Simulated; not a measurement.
# How fast states decay through NaLaS2, part 2 of 2

How good a tunnel barrier is NaLaS2, and along which direction does it leak most?

PBE DFT, plane waves, PAW files (the session's first sound run).

So far, decay constant at the filling level, zone centre (Å⁻¹): step 3 (complex bands, plane (101)) 0.282.

### Step 5. Complex bands, plane (001)

Level of this step: PBE DFT, plane waves, PAW files; complex bands by layer matching along the plane's normal.

The same for the (001) plane, at (0, 0), (-0.5, -0.5) and (0.0833, -0.0833), to see how the decay depends on direction.

input.yaml reads:

```yaml
crystal:
  lattice:
    - [4.2170422054, 0.0, 0.0]
    - [2.1085211027, 3.6520656787, 0.0]
    - [0.0, 2.4347104525, 6.6171558455]
  atoms:
    - { symbol: Na, position: [0.5, 0.0, 0.5] }
    - { symbol: La, position: [0.0, 0.0, 0.0] }
    - { symbol: S, position: [0.74563191, 0.50873618, 0.23689573] }
    - { symbol: S, position: [0.25436809, 0.49126382, 0.76310427] }
kpoints:
  mp_grid: { grid: [7, 7, 7] }
scf:
  occupations: { method: fixed }
hamiltonian:
  xc: pbe
output:
  eigenvalues: true
  transmission:
    leads: [[0, 0]]
    kpoints: [[0.0, 0.0], [-0.5, -0.5], [0.0833, -0.0833]]
    e_range: [-1.0, 3.56]
    de: 0.11
```

Command:

```
> dft run input.yaml --threads 2 --pin off --max-ram 4096MiB --backend cpu --events-out ev --progress --plain --runs-dir out
```

Numbers of over 12 decimals in the logs are rounded to 6 here.

Output:

```text
[...]
Crystal: 4 atoms, lattice volume = 101.910 Å³
Basis set: ecut = 420 eV, 2003 PW (Γ)
Bands: 20, of which v1, the nominal top of the filled ones, is band 16 counted from 1 (15 counted from 0)
Symmetry: 12 space group operations
[...]
k-points: 44 of 343
[...]
SCF iter   1: F=—  HF=-9548.094505 eV  |F-HF|=—  |Δ(HF+E_count)|=         —  Δρ=8.18e-4  dr2=4.07e-4  ethr=1.77e-3  ⟨swp⟩=4.1  Hψ=3259  notcnv=0  defer=29
[...]
SCF iter   6: F=-9548.092523 eV  HF=-9548.092523 eV  |F-HF|=2.26e-9  |Δ(HF+E_count)|=   1.49e-7  Δρ=4.77e-6  dr2=2.57e-8  ethr=3.13e-10  ⟨swp⟩=6.8  Hψ=3773  notcnv=0
SCF 1 converged in 6 iterations: F = -9548.092523 eV  dr2 = 2.57e-8
[...]
transmission: 9 of 27 steps passed
transmission: 18 of 27 steps passed
transmission: 27 of 27 steps passed
SCF converged after 6 iterations
Free energy (F): -9548.092523 eV
[...]
Internal energy: -9548.092523 eV  (E = F + TS)
E sigma→0 (E₀):  -9548.092523 eV
Fermi energy:    5.306940 eV
[...]
--- Band table (eV; the first three rows and the last of 44) ---
  k-point 0: bands = [... 12 lower, 3.8765, 5.2283, 5.2283, 5.2571, 8.9212, 9.0790, 9.0790, 9.1560]
  k-point 1: bands = [... 12 lower, 3.8890, 5.0831, 5.2076, 5.2076, 8.9066, 9.0901, 9.0901, 9.1557]
  k-point 2: bands = [... 12 lower, 3.9184, 4.6569, 5.1600, 5.1600, 8.8877, 9.1152, 9.1152, 9.1545]
  k-point 43: bands = [... 12 lower, 3.9365, 4.0458, 4.7666, 5.0883, 8.5748, 8.6970, 8.9721, 9.1301]
--- Transmission ---
  basis      : 139 plane waves across, 9 finite elements along
  points     : 3, as listed
[...]
crystal 0  : S2La1Na1, at the sites [0, 0], period 6.6172 Å: whole cells are its period
[...]
channels       : 0.000000e0 a spin
[...]
slowest decay  : 0.2903 /Å at (0.0000, 0.0000)
```

The job ended after 17 s (2 threads of Intel Xeon Platinum 8488C (Sapphire Rapids), shared host; peak memory 0.54 GiB; 21 s of CPU time).

Numbers from this step:

| Quantity | Value |
| --- | --- |
| decay constant at the filling level, zone centre | 0.2903 Å⁻¹ |
| decay constant at the filling level, slowest listed point | 0.2903 Å⁻¹ |

K parallel (0, 0); values up to 1.5 1/Å, a degenerate pair printed once or twice; energies at which all values exceed this have no row. Table of Im kz of the slowest decaying states by energy, zero at the highest filled level on the SCF mesh:

```
energy (eV)  decay 1 (Å⁻¹)  decay 2 (Å⁻¹)  decay 3 (Å⁻¹)  decay 4 (Å⁻¹)
      -1.00          0.392          0.890           1.22           1.24
      -0.78          0.402          0.874           1.20           1.22
      -0.56          0.372          0.858           1.18           1.19
      -0.34          0.282          0.841           1.16           1.17
      -0.12          0.823           1.14           1.15              -
      -0.01         0.0626          0.221          0.814           1.13
       0.10          0.119          0.327          0.805           1.11
       0.32          0.181          0.434          0.786           1.09
       0.54          0.220          0.495          0.767           1.06
       0.76          0.248          0.537          0.747           1.04
       0.98          0.269          0.566          0.726           1.01
       1.20          0.284          0.586          0.704          0.984
       1.53          0.300          0.604          0.669          0.945
       1.75          0.306          0.610          0.644          0.918
       1.97          0.308          0.610          0.618          0.892
       2.19          0.308          0.590          0.606          0.865
       2.41          0.305          0.560          0.598          0.837
       2.63          0.300          0.527          0.584          0.809
       2.85          0.292          0.492          0.565          0.780
       3.07          0.281          0.452          0.538          0.730
       3.29          0.271          0.407          0.498          0.636
       3.51          0.290          0.371          0.430          0.691
```

K parallel (-0.5, -0.5); values up to 1.5 1/Å, a degenerate pair printed once or twice; energies at which all values exceed this have no row. The Im kz of the slowest decaying states by energy, zero at the highest filled level on the SCF mesh:

```
energy (eV)  decay 1 (Å⁻¹)  decay 2 (Å⁻¹)  decay 3 (Å⁻¹)  decay 4 (Å⁻¹)
      -1.00          0.132          0.248          0.944              -
      -0.67          0.133          0.248          0.921           1.46
      -0.34          0.116          0.174          0.897           1.42
      -0.01          0.247          0.329          0.457          0.872
       0.32          0.298          0.455          0.669          0.849
       0.65          0.326          0.529          0.839          0.894
       0.98          0.336          0.580          0.756           1.10
       1.20          0.335          0.607          0.720           1.15
       1.53          0.321          0.639          0.661          0.705
       1.86          0.288          0.654          0.666           1.24
       2.19          0.229          0.626          0.691           1.27
       2.52         0.0886          0.597          0.719           1.19
       2.85          0.565          0.766           1.07           1.17
       3.18         0.0635          0.478          0.577          0.874
       3.51          0.173          0.285          0.671          0.798
```

K parallel (0.0833, -0.0833); values up to 1.5 1/Å, a degenerate pair printed once or twice; energies at which all values exceed this have no row. Im kz of the slowest decaying states against energy, zero at the highest filled level on the SCF mesh:

```
energy (eV)  decay 1 (Å⁻¹)  decay 2 (Å⁻¹)  decay 3 (Å⁻¹)  decay 4 (Å⁻¹)
      -1.00          0.199          0.336          0.991           1.28
      -0.67          0.329          0.971           1.24           1.43
      -0.34         0.0462          0.216          0.951           1.20
      -0.01          0.309          0.930           1.16           1.37
       0.32          0.323          0.419          0.908           1.12
       0.65          0.374          0.497          0.885           1.07
       0.98          0.407          0.538          0.859           1.03
       1.20          0.422          0.554          0.841          0.995
       1.53          0.436          0.569          0.798          0.825
       1.86          0.442          0.574          0.742          0.810
       2.19          0.441          0.570          0.690          0.772
       2.52          0.431          0.560          0.633          0.713
       2.85          0.410          0.542          0.566          0.630
       3.18          0.365          0.456          0.478          0.515
       3.51          0.244          0.345          0.464          0.473
```

At the listed wavevectors the last open channel is at -0.01 eV and the next at +2.63 eV on the grid. At +1.31 eV, the grid energy nearest the filling level (the middle of the gap on the SCF mesh), the slowest state at the listed wavevectors decays with κ = 0.290 Å⁻¹, its amplitude falling by e over 3.4 Å; the first such run, plane (101), gave 0.282 Å⁻¹.

### Step 6. Band edges at another level

The geometry of step 2 again, with the functional changed.

Total energies of two functionals don't compare.

This step: PBEsol DFT, plane waves, PAW files.

The edges again with PBEsol, at the same atoms.

input.yaml reads:

```yaml
crystal:
  lattice:
    - [2.1085211027, 1.2173552262, 6.6171558455]
    - [-2.1085211027, 1.2173552262, 6.6171558455]
    - [0.0, -2.4347104525, 6.6171558455]
  atoms:
    - { symbol: Na, position: [0.5, 0.5, 0.5] }
    - { symbol: La, position: [0.0, 0.0, 0.0] }
    - { symbol: S, position: [0.74563191, 0.74563191, 0.74563191] }
    - { symbol: S, position: [0.25436809, 0.25436809, 0.25436809] }
kpoints:
  mp_grid: { grid: [6, 6, 6] }
  band_path: { path: [VBM, CBM], npoints: 30 }
scf:
  occupations: { method: fixed }
hamiltonian:
  xc: pbesol
output:
  eigenvalues: true
```

Output:

```text
[...]
Crystal: 4 atoms, lattice volume = 101.910 Å³
Basis set: ecut = 420 eV, 2003 PW (Γ), FFT grids on a1−a3, a2−a3, a3
Bands: 20, of which v1, the nominal top of the filled ones, is band 16 counted from 1 (15 counted from 0)
Symmetry: 12 space group operations
[...]
k-points: 32 of 216
[...]
SCF iter   1: F=—  HF=-9414.358713 eV  |F-HF|=—  |Δ(HF+E_count)|=         —  Δρ=4.27e-3  dr2=3.73e-2  ethr=1.77e-3  ⟨swp⟩=4.2  Hψ=2344  notcnv=0  defer=16
[...]
SCF iter   7: F=-9414.347456 eV  HF=-9414.347456 eV  |F-HF|=1.38e-9  |Δ(HF+E_count)|=   1.29e-7  Δρ=1.78e-6  dr2=3.14e-9  ethr=3.13e-10  ⟨swp⟩=3.8  Hψ=1681  notcnv=0
SCF 1 converged in 7 iterations: F = -9414.347456 eV  dr2 = 3.14e-9
[...]
NSCF: frozen V_eff on 32 k-points
[...]
SCF converged after 7 iterations
Free energy (F): -9414.347456 eV
[...]
Internal energy: -9414.347456 eV  (E = F + TS)
E sigma→0 (E₀):  -9414.347456 eV
Fermi energy:    5.217792 eV
[...]
--- Band table (eV; the first three rows and the last of 32) ---
  k-point 0: bands = [... 12 lower, 3.7698, 5.1413, 5.1413, 5.1647, 8.8072, 8.9120, 8.9120, 9.0567]
  k-point 1: bands = [... 12 lower, 3.8554, 4.4350, 5.0046, 5.1852, 8.4393, 8.8918, 8.9787, 9.0802]
  k-point 2: bands = [... 12 lower, 3.9044, 4.1810, 4.7742, 4.9219, 8.2988, 8.8894, 8.8925, 9.0370]
  k-point 31: bands = [... 12 lower, 3.8414, 3.9012, 5.0252, 5.0252, 8.7593, 8.9795, 8.9795, 9.0476]
```

The job ended after 8.5 s (2 threads; peak memory 0.43 GiB; 10 s of CPU time).

Numbers from this step:

| Quantity | Value |
| --- | --- |
| free energy | -9414.3475 eV |
| Fermi energy | 5.218 eV |
| gap on the k-mesh | 2.458 eV |
| gap on path | 2.447 eV, by band count; negative where bands overlap |
| direct gap on path | 2.859 eV |

Electronic bands along the path, in eV, zero at the Fermi level (highest filled level under fixed occupations); v1 is the highest filled band, c1 the lowest empty one:

```
  point     v4     v3     v2     v1    c1    c2    c3    c4
    VBM  -1.39  -0.60  -0.24   0.01  3.28  3.66  3.80  3.84
halfway  -1.39  -1.19  -0.40  -0.22  2.96  3.60  3.68  3.77
    CBM  -1.21  -0.86  -0.44  -0.40  2.46  3.58  3.67  3.79
```

The electronic bands as a text plot (rows in eV, shown from -2.6 to 3.8 only; labels by their first letter):

```
    3.6 |++++++++++++++++++++++++++++++++++++++++++++++++++++++++
    3.4 |+++++
    3.1 |     ++++++++++++++++++++++
    2.8 |                           +++++++++++++
    2.6 |                                        ++++++++++++++++
    2.3 |
    2.0 |
    1.8 |
    1.5 |
    1.3 |
    1.0 |
    0.7 |
    0.5 |
    0.2 |
   -0.1 |***************************
   -0.3 |********************************************************
   -0.6 |*****
   -0.9 |     *****                              ****************
   -1.1 |          **********************************************
   -1.4 |*****************************************************
   -1.7 |                *************
   -1.9 |            ********     ******
   -2.2 | ***********                   *******
   -2.5 |*                                     ******************
         V                                                      C
```

The searched edges give 2.45 eV, against 2.46 eV on the mesh.

### Step 7. Complex bands at another level

This step: PBEsol DFT, plane waves, PAW files; complex bands by layer matching along the plane's normal.

The complex bands at that level, over its own gap, at (0, 0) and (0, -0.5).

input.yaml reads:

```yaml
crystal:
  lattice:
    - [4.2170422054, 0.0, 0.0]
    - [-2.1085211027, 6.7282022287, 0.0]
    - [2.1085211027, 0.6607799661, 3.591789743]
  atoms:
    - { symbol: Na, position: [0.0, 0.5, 0.5] }
    - { symbol: La, position: [0.0, 0.0, 0.0] }
    - { symbol: S, position: [0.50873618, 0.76310427, 0.74563191] }
    - { symbol: S, position: [0.49126382, 0.23689573, 0.25436809] }
kpoints:
  mp_grid: { grid: [7, 7, 7] }
scf:
  occupations: { method: fixed }
hamiltonian:
  xc: pbesol
output:
  eigenvalues: true
  transmission:
    leads: [[0, 0]]
    kpoints: [[0.0, 0.0], [0.0, -0.5]]
    e_range: [-1.0, 3.45]
    de: 0.11
```

Output:

```text
[...]
Crystal: 4 atoms, lattice volume = 101.910 Å³
Basis set: ecut = 420 eV, 2003 PW (Γ)
Bands: 20, of which v1, the nominal top of the filled ones, is band 16 counted from 1 (15 counted from 0)
Symmetry: 12 space group operations
[...]
k-points: 44 of 343
[...]
SCF iter   1: F=—  HF=-9414.359512 eV  |F-HF|=—  |Δ(HF+E_count)|=         —  Δρ=4.32e-3  dr2=3.84e-2  ethr=1.77e-3  ⟨swp⟩=4.2  Hψ=3262  notcnv=0  defer=30
[...]
SCF iter   7: F=-9414.347825 eV  HF=-9414.347825 eV  |F-HF|=1.56e-9  |Δ(HF+E_count)|=   1.42e-7  Δρ=1.80e-6  dr2=3.23e-9  ethr=3.13e-10  ⟨swp⟩=3.8  Hψ=2403  notcnv=0
SCF 1 converged in 7 iterations: F = -9414.347825 eV  dr2 = 3.23e-9
[...]
transmission: 5 of 10 steps passed
transmission: 10 of 10 steps passed
SCF converged after 7 iterations
Free energy (F): -9414.347825 eV
[...]
Internal energy: -9414.347825 eV  (E = F + TS)
E sigma→0 (E₀):  -9414.347825 eV
Fermi energy:    5.217611 eV
[...]
--- Band table (eV; the first three rows and the last of 44) ---
  k-point 0: bands = [... 12 lower, 3.7695, 5.1411, 5.1411, 5.1644, 8.8069, 8.9119, 8.9119, 9.0564]
  k-point 1: bands = [... 12 lower, 3.8371, 4.5890, 5.0321, 5.1959, 8.4828, 8.8948, 8.9918, 9.0766]
  k-point 2: bands = [... 12 lower, 3.9088, 4.0158, 4.9201, 4.9337, 8.3178, 8.8858, 8.9011, 9.0644]
  k-point 43: bands = [... 12 lower, 3.8224, 3.9323, 4.6630, 4.9935, 8.4199, 8.5584, 8.8619, 9.0282]
--- Transmission ---
  basis      : 245 plane waves across, 5 finite elements along
  points     : 2, as listed
[...]
crystal 0  : S2La1Na1, at the sites [0, 0], period 3.5918 Å: whole cells are its period
[...]
channels       : 0.000000e0 a spin
[...]
slowest decay  : 0.2687 /Å at (0.0000, 0.0000)
```

Elapsed: 35 s, on 2 threads; peak memory 0.81 GiB.

This step gave:

- free energy: -9414.3478 eV
- gap on the k-mesh: 2.504 eV
- level to which the leads are filled: 1.252 eV from the Fermi level
- decay constant at the filling level, zone centre: 0.2687 Å⁻¹
- decay constant at the filling level, slowest listed point: 0.2687 Å⁻¹

K parallel (0, 0); values up to 1.5 1/Å, a degenerate pair printed once or twice; energies at which all values exceed this have no row. Table of Im kz of the slowest decaying states by energy, zero at the highest filled level on the SCF mesh:

```
energy (eV)  decay 1 (Å⁻¹)  decay 2 (Å⁻¹)  decay 3 (Å⁻¹)  decay 4 (Å⁻¹)
      -1.00          0.319          0.329          0.747           1.17
      -0.78         0.0823          0.332          0.342          0.740
      -0.67         0.0801          0.330          0.331          0.737
      -0.45          0.263          0.309          0.731           1.10
      -0.34         0.0999          0.161          0.287          0.728
      -0.12          0.180          0.203          0.343          0.723
      -0.01         0.0645         0.0772          0.166          0.234
       0.10          0.123          0.187          0.253          0.259
       0.21          0.154          0.237          0.280          0.305
       0.43          0.196          0.296          0.315          0.369
       0.54          0.212          0.316          0.329          0.390
       0.76          0.237          0.346          0.354          0.422
       0.98          0.255          0.366          0.375          0.442
       1.09          0.263          0.374          0.384          0.449
       1.31          0.274          0.385          0.399          0.459
       1.42          0.278          0.389          0.406          0.462
       1.64          0.283          0.394          0.418          0.464
       1.86          0.286          0.395          0.427          0.461
       1.97          0.286          0.393          0.431          0.459
       2.19          0.284          0.388          0.435          0.451
       2.30          0.282          0.383          0.435          0.446
       2.52          0.275          0.367          0.428          0.432
       2.74          0.266          0.341          0.405          0.414
       2.85          0.259          0.322          0.382          0.404
       3.07          0.244          0.277          0.287          0.379
       3.18          0.234          0.297          0.339          0.365
       3.40          0.210          0.279          0.331          0.336
```

K parallel (0, -0.5); values up to 1.5 1/Å, a degenerate pair printed once or twice; energies at which all values exceed this have no row. Im kz of the slowest decaying states against energy, zero at the highest filled level on the SCF mesh:

```
energy (eV)  decay 1 (Å⁻¹)  decay 2 (Å⁻¹)  decay 3 (Å⁻¹)  decay 4 (Å⁻¹)
      -1.00         0.0804          0.101          0.288          0.845
      -0.67         0.0295         0.0894          0.295          0.806
      -0.34          0.193          0.354          0.768          0.891
      -0.01          0.142          0.161          0.266          0.330
       0.21          0.202          0.232          0.359          0.373
       0.54          0.255          0.296          0.410          0.431
       0.87          0.289          0.339          0.425          0.469
       1.20          0.312          0.371          0.424          0.488
       1.53          0.327            0.4          0.404          0.495
       1.86          0.335          0.361          0.434          0.450
       2.19          0.270          0.337          0.411          0.423
       2.41          0.124          0.335          0.390          0.403
       2.74          0.328          0.351          0.373          0.444
       3.07          0.312          0.315          0.330          0.410
       3.40          0.222          0.281          0.295          0.369
```

At the listed wavevectors the last open channel is at -0.12 eV and the next at +2.52 eV on the grid. At +1.20 eV, the grid energy nearest the filling level (the middle of the gap on the SCF mesh), the slowest state at the listed wavevectors decays with κ = 0.269 Å⁻¹, its amplitude falling by e over 3.7 Å; the first such run, plane (101), gave 0.282 Å⁻¹ over as many of its listed wavevectors.

### Step 8. Results

| Item | Value |
| --- | --- |
| band gap | 2.56 eV |
| least decay constant at mid-gap, normal to (101) | 0.282 Å⁻¹ |
| least decay constant at mid-gap, normal to (001) | 0.290 Å⁻¹ |
| least decay constant on a mesh, normal to (101) | 0.281 Å⁻¹ |
| least decay constant, PBEsol | 0.269 Å⁻¹ |

**Reading.** With PBE, the slowest decay at the wavevectors tried is κ = 0.282 Å⁻¹, normal to (101). Through such a film the transmission near mid-gap falls as exp(−2κd), a factor of ten every 4.1 Å. The directions tried decay at nearly the same rate. A free electron under a barrier of half the gap would need a mass of 0.24 mₑ to decay at this rate. With PBEsol the gap goes from 2.56 to 2.45 eV and the decay constant, over the first 2 listed wavevectors, from 0.282 to 0.269 Å⁻¹. A semilocal functional narrows gaps, so real decay constants are likely larger.

[Logs are printed without paths, hosts, clocks, repeated set-up lines and the standing remarks that a program may print on its own settings, such as how far it seeks lower states.]

[Hosts, paths, dates, database ids (printed as entryN), source tags and the programs' standing remarks are cut or masked in the printed files.]
